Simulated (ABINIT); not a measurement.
# PbI2 (P-3m1): G0W0 with ABINIT, start to end

Wanted: ground state, empty states, screening and self-energy for PbI2 (P-3m1).

Main program and level: ABINIT 10.8.3; PBE and many-body steps on it, plane waves.

## Step 1: Set-up

The structure is trigonal, space group P-3m1 (No. 164). The conventional cell has a = 4.555 Å, b = 4.555 Å, c = 6.977 Å, α = 90.00°, β = 90.00°, γ = 120.00°. Pb has 6 I at 3.21 Å nearest. Nearest to I lie 3 Pb at 3.21 Å. Farther neighbours and most contacts between anions are not listed.

The cell and positions come from the Crystallography Open Database and are kept as given unless a step says otherwise. Spin-orbit coupling is left out unless a step names it.

## Step 2: Ground state

This step: ABINIT 10.8.3; DFT, PBE, plane waves, norm-conserving pseudopotentials.

The ground-state density comes first.

run.abi

```
acell 3*1.0 Angstrom
rprim 
  4.554999999978 0.000000000005 0.000000000000
  -2.277499999993 3.944745714217 0.000000000000
  0.000000000000 0.000000000000 6.977000000000
ntypat 2
znucl 82 53
natom 3
typat 1 2 2
xred 
  0.000000000000 0.000000000000 0.000000000000
  0.333333333333 0.666666666667 0.265000000000
  0.666666666667 0.333333333333 0.735000000000
pp_dirpath "pseudos"
pseudos "Pb.upf, I.upf"
ecut 34
ngkpt 6 6 4
nshiftk 1
shiftk 0 0 0
kptopt 1
chksymbreak 0
nband 41
occopt 1
tolvrs 1e-10
nstep 60
prtwf 0
optforces 0
optstress 0
indata_prefix "in"
outdata_prefix "out"
tmpdata_prefix "tmp"
```

Command:

```sh
$ OMP_NUM_THREADS=1 mpirun -n 8 abinit run.abi > log
```

Numbers of over 12 decimals in the logs are rounded to 6 here.

The log of the run:

```text
.Version 10.8.3 of ABINIT. v10.8.2 released Aug 2026.

 Symmetries : space group P-3 m 1 (#164); Bravais hP (primitive hexag.)
================================================================================
 Values of the parameters that define the memory need of the present run
     intxc =       0    ionmov =       0      iscf =       7    lmnmax =       8
     lnmax =       8     mgfft =      72  mpssoang =       4    mqgrid =    3461
     natom =       3  nloc_mem =       1    nspden =       1   nspinor =       1
    nsppol =       1      nsym =      12    n1xccc =    2501    ntypat =       2
    occopt =       1   xclevel =       2
-    mband =          41        mffmem =           1         mkmem =           3
       mpw =        8025          nfft =      165888          nkpt =          24
================================================================================
  Rough estimation (10% accuracy) of disk space for files :
================================================================================

--------------------------------------------------------------------------------
------------- Echo of variables that govern the present computation ------------
--------------------------------------------------------------------------------
 -outvars: echo values of preprocessed input variables --------
            acell      1.8897261259E+00  1.8897261259E+00  1.8897261259E+00 Bohr

      chksymbreak           0
             ecut      3.40000000E+01 Hartree
-          fftalg         312

              ixc     -101130
              kpt      0.00000000E+00  0.00000000E+00  0.00000000E+00
                       1.66666667E-01  0.00000000E+00  0.00000000E+00
                       3.33333333E-01  0.00000000E+00  0.00000000E+00
                       5.00000000E-01  0.00000000E+00  0.00000000E+00
                       1.66666667E-01  1.66666667E-01  0.00000000E+00
                       3.33333333E-01  1.66666667E-01  0.00000000E+00
                       3.33333333E-01  3.33333333E-01  0.00000000E+00
                       0.00000000E+00  0.00000000E+00  2.50000000E-01
                       1.66666667E-01  0.00000000E+00  2.50000000E-01
   [... 13 further rows ...]
                       3.33333333E-01  1.66666667E-01  5.00000000E-01
                       3.33333333E-01  3.33333333E-01  5.00000000E-01
         kptrlatt        6    0    0      0    6    0      0    0    4
          kptrlen      5.16462150E+01
P           mkmem           3
            natom           3
            nband          41
            ngfft          48      48      72
             nkpt          24
            nstep          60
             nsym          12
           ntypat           2
              occ      2.000000  2.000000  2.000000  2.000000  2.000000  2.000000
                       2.000000  2.000000  2.000000  2.000000  2.000000  2.000000
                       2.000000  2.000000  2.000000  2.000000  2.000000  2.000000
                       2.000000  2.000000  2.000000  2.000000  2.000000  2.000000
                       2.000000  2.000000  2.000000  2.000000  2.000000  2.000000
                       2.000000  2.000000  2.000000  2.000000  2.000000  2.000000
                       0.000000  0.000000  0.000000  0.000000  0.000000
        optforces           0
        optstress           0
            prtwf           0
            rprim      4.5550000000E+00  5.0000000000E-12  0.0000000000E+00
[...]
spgroup         164

           tolvrs      1.00000000E-10

             xred      0.0000000000E+00  0.0000000000E+00  0.0000000000E+00
[...]
znucl       82.00000   53.00000

================================================================================

 chkinp: Checking input parameters for consistency.

================================================================================
== DATASET  1 ==================================================================
-   mpi_nproc: 8, omp_nthreads: 1 (-1 if OMP is not activated)

--- !DatasetInfo
iteration_state: {dtset: 1, }
dimensions: {natom: 3, nkpt: 24, mband: 41, nsppol: 1, nspinor: 1, nspden: 1, mpw: 8025, }
cutoff_energies: {ecut:  34.0, pawecutdg:  -1.0, }
electrons: {nelect:   7.20000000E+01, charge:   0.00000000E+00, occopt:   1.00000000E+00, tsmear:   1.00000000E-02, }

 Real(R)+Recip(G) space primitive vectors, cartesian coordinates (Bohr,Bohr^-1):
 R(1)=  8.6077025  0.0000000  0.0000000  G(1)=  0.1161750  0.0670737  0.0000000
 R(2)= -4.3038513  7.4544890  0.0000000  G(2)=  0.0000000  0.1341474  0.0000000
 R(3)=  0.0000000  0.0000000 13.1846192  G(3)=  0.0000000  0.0000000  0.0758460
 Unit cell volume ucvol=  8.4600459E+02 bohr^3
 Angles (23,13,12)=  9.00000000E+01  9.00000000E+01  1.20000000E+02 degrees

 getcut: wavevector=  0.0000  0.0000  0.0000  ngfft=  48  48  72
         ecut(hartree)=     34.000   => boxcut(ratio)=   2.08046

--- Pseudopotential description ------------------------------------------------
- Pb Generated using ONCVPSP code by D. R. Hamann
- 82.00000  22.00000  220131                  znucl, zion, pspdat
12 -101130 3 -1 1692                          pspcod,pspxc,lmax,lloc,mmax
     nproj     2     2     2     1
  pspatm : epsatm=   27.21822286
         --- l  ekb(1:nproj) -->
[...]
3    9.337611
 pspatm: atomic psp has been read  and splines computed

- I Generated using ONCVPSP code by D. R. Hamann
- 53.00000  25.00000  220131                  znucl, zion, pspdat
12 -101130 3 -1 1188                          pspcod,pspxc,lmax,lloc,mmax
     nproj     2     2     2     2
  pspatm : epsatm=   25.72445091
         --- l  ekb(1:nproj) -->
[...]
pspatm: atomic psp has been read  and splines computed

   5.66403298E+03                                ecore*ucvol(ha*bohr**3)
--------------------------------------------------------------------------------

_setup2: Arith. and geom. avg. npw (full set) are    8011.590    8011.586

================================================================================

--- !BeginCycle
iteration_state: {dtset: 1, }
solver: {iscf: 7, nstep: 60, nline: 4, wfoptalg: 0, }
tolerances: {tolvrs: 1.00E-10, }

     iter   Etot(hartree)      deltaE(h)  residm     vres2
 ETOT  1  -833.00231856157    -8.330E+02 1.084E+00 4.338E+02
 ETOT  2  -834.90180338063    -1.899E+00 7.595E-03 1.570E+01
 ETOT  3  -834.90477335230    -2.970E-03 1.826E-03 1.889E+00
 ETOT  4  -834.90510769772    -3.343E-04 5.393E-04 7.456E-01
 ETOT  5  -834.90522644409    -1.187E-04 1.639E-04 5.056E-02
 ETOT  6  -834.90522750166    -1.058E-06 8.121E-05 1.116E-02
 ETOT  7  -834.90522780639    -3.047E-07 5.874E-05 1.444E-03
 ETOT  8  -834.90522786029    -5.390E-08 5.852E-05 1.659E-04
 ETOT  9  -834.90522786887    -8.587E-09 3.703E-05 1.415E-05
 ETOT 10  -834.90522786934    -4.665E-10 3.353E-05 2.709E-07
 ETOT 11  -834.90522786941    -7.185E-11 1.973E-05 3.194E-09
 ETOT 12  -834.90522786937     3.649E-11 1.704E-05 1.802E-10
 ETOT 13  -834.90522786940    -3.047E-11 9.652E-06 1.943E-11

 At SCF step   13       vres2   =  1.94E-11 < tolvrs=  1.00E-10 =>converged.

--- !ResultsGS
iteration_state: {dtset: 1, }
comment   : Summary of ground state results
lattice_vectors:
- [  8.6077025,   0.0000000,   0.0000000, ]
- [ -4.3038513,   7.4544890,   0.0000000, ]
- [  0.0000000,   0.0000000,  13.1846192, ]
lattice_lengths: [   8.60770,    8.60770,   13.18462, ]
lattice_angles: [ 90.000,  90.000, 120.000, ] # degrees, (23, 13, 12)
lattice_volume:   8.4600459E+02
convergence: {deltae: -3.047E-11, res2:  1.943E-11, residm:  9.652E-06, diffor:  0.000E+00, }
etotal    :  -8.34905228E+02
entropy   :   0.00000000E+00
fermie    :   1.45798531E-01
cartesian_stress_tensor: null
pressure_GPa: null
xred      :
- [  0.0000E+00,   0.0000E+00,   0.0000E+00, Pb]
- [  3.3333E-01,   6.6667E-01,   2.6500E-01,  I]
- [  6.6667E-01,   3.3333E-01,   7.3500E-01,  I]
cartesian_forces: null
force_length_stats: {min: null, max: null, mean: null, }

 Integrated electronic density in atomic spheres:
 ------------------------------------------------
 Atom  Sphere_radius  Integrated_density
[...]
2        2.00000         20.72750398
    3        2.00000         20.72750398
================================================================================

 ----iterations are completed or convergence reached----

 Mean square residual over all n,k,spin=   10.894E-09; max=  96.516E-07
 reduced coordinates (array xred) for    3 atoms
       0.000000000000      0.000000000000      0.000000000000
       0.333333333333      0.666666666667      0.265000000000
       0.666666666667      0.333333333333      0.735000000000
 rms dE/dt=  0.0000E+00; max dE/dt=  0.0000E+00; dE/dt below (all hartree)
    1       0.000000000000      0.000000000000      0.000000000000
    2       0.000000000000      0.000000000000      0.000000000000
    3       0.000000000000      0.000000000000      0.000000000000

 cartesian coordinates (angstrom) at end:
    1      0.000000     0.000000     0.000000
    2     -2.67e-12     2.629830     1.848905
    3      2.277500     1.314915     5.128095
 length scales=  1.889726125908  1.889726125908  1.889726125908 bohr
              =  1.000000000000  1.000000000000  1.000000000000 angstroms
 prteigrs : about to open file out_EIG
 Fermi (or HOMO) energy (hartree) =   0.14580   Average Vxc (hartree)=  -0.31568
 Eigenvalues (hartree) for nkpt=  24  k points:
 kpt#   1, nband= 41, wtk=  0.00694, kpt=  0.0000  0.0000  0.0000 (reduced coord)
  -6.29119   -6.29116   -4.96319   -4.33282   -4.33278   -4.33273   -4.33273   -4.33269
  -4.33269   -2.82048   -2.82039   -2.82039   -1.46200   -1.46197   -1.46197   -1.46101
  -1.46101   -1.46050   -1.46050   -1.45974   -1.45942   -1.45942   -0.44660   -0.44660
  -0.44607   -0.44579   -0.44579   -0.30393   -0.27673   -0.10752    0.10351    0.10819
   0.10819    0.11148    0.11148    0.11960    0.23688    0.26993    0.26993    0.38184
   0.42292
 prteigrs : prtvol=0 or 1, do not print more k-points.

--- !EnergyTerms
iteration_state     : {dtset: 1, }
comment             : Components of total free energy in Hartree
kinetic             :  2.68710000128327E+02
hartree             :  3.12403823577432E+02
xc                  : -1.13202784043241E+02
Ewald energy        : -3.64183929011416E+02
psp_core            :  6.69503811814990E+00
local_psp           : -9.46646665652704E+02
non_local_psp       :  1.31928901404712E+00
total_energy        : -8.34905227869404E+02
total_energy_eV     : -2.27189286343431E+04
band_energy         : -1.37959483645717E+02

== END DATASET(S) ==============================================================
================================================================================

 -outvars: echo values of variables after computation  --------
           etotal     -8.3490522787E+02
            nband          41
             nkpt          24
          spgroup         164
 [... the other variables as echoed above ...]

 Calculation completed.
```

The job ended after 36 s (8 MPI ranks of AMD EPYC 9R45, shared host; peak memory 0.94 GiB).

Numbers from this step:

```
total energy               : -22718.9286 eV
gap                        : 2.233 eV
k of the valence top       : 0, 0, 0.5
k of the conduction bottom : 0, 0, 0.5
least direct gap           : 2.233 eV
```

The gap is direct, at (0.000, 0.000, 0.500).

(Continued in part 2 of 3.)

[Paths, hosts, dates, memory and timing lines, banners, echoed tables and standing remarks are left out of the program output.]

[Logs are printed without paths, hosts, clocks, repeated set-up lines and the standing remarks that a program may print on its own settings, such as how far it seeks lower states.]

[Runs of the session that timed out or met a known fault of the program may be left out.]

[Hosts, paths, dates, database ids (printed as entryN), source tags and the programs' standing remarks are cut or masked in the printed files.]

[G0W0 gaps are taken among the corrected bands and points alone; a level outside them can change the order at an edge.]

[Where the unnamed code stands beside ABINIT at settings called matched, ABINIT's density can come from a denser mesh and the files from another edition; pairs whose starting gaps differed by over 0.03 eV were left out, so agreement reads better than it is.]
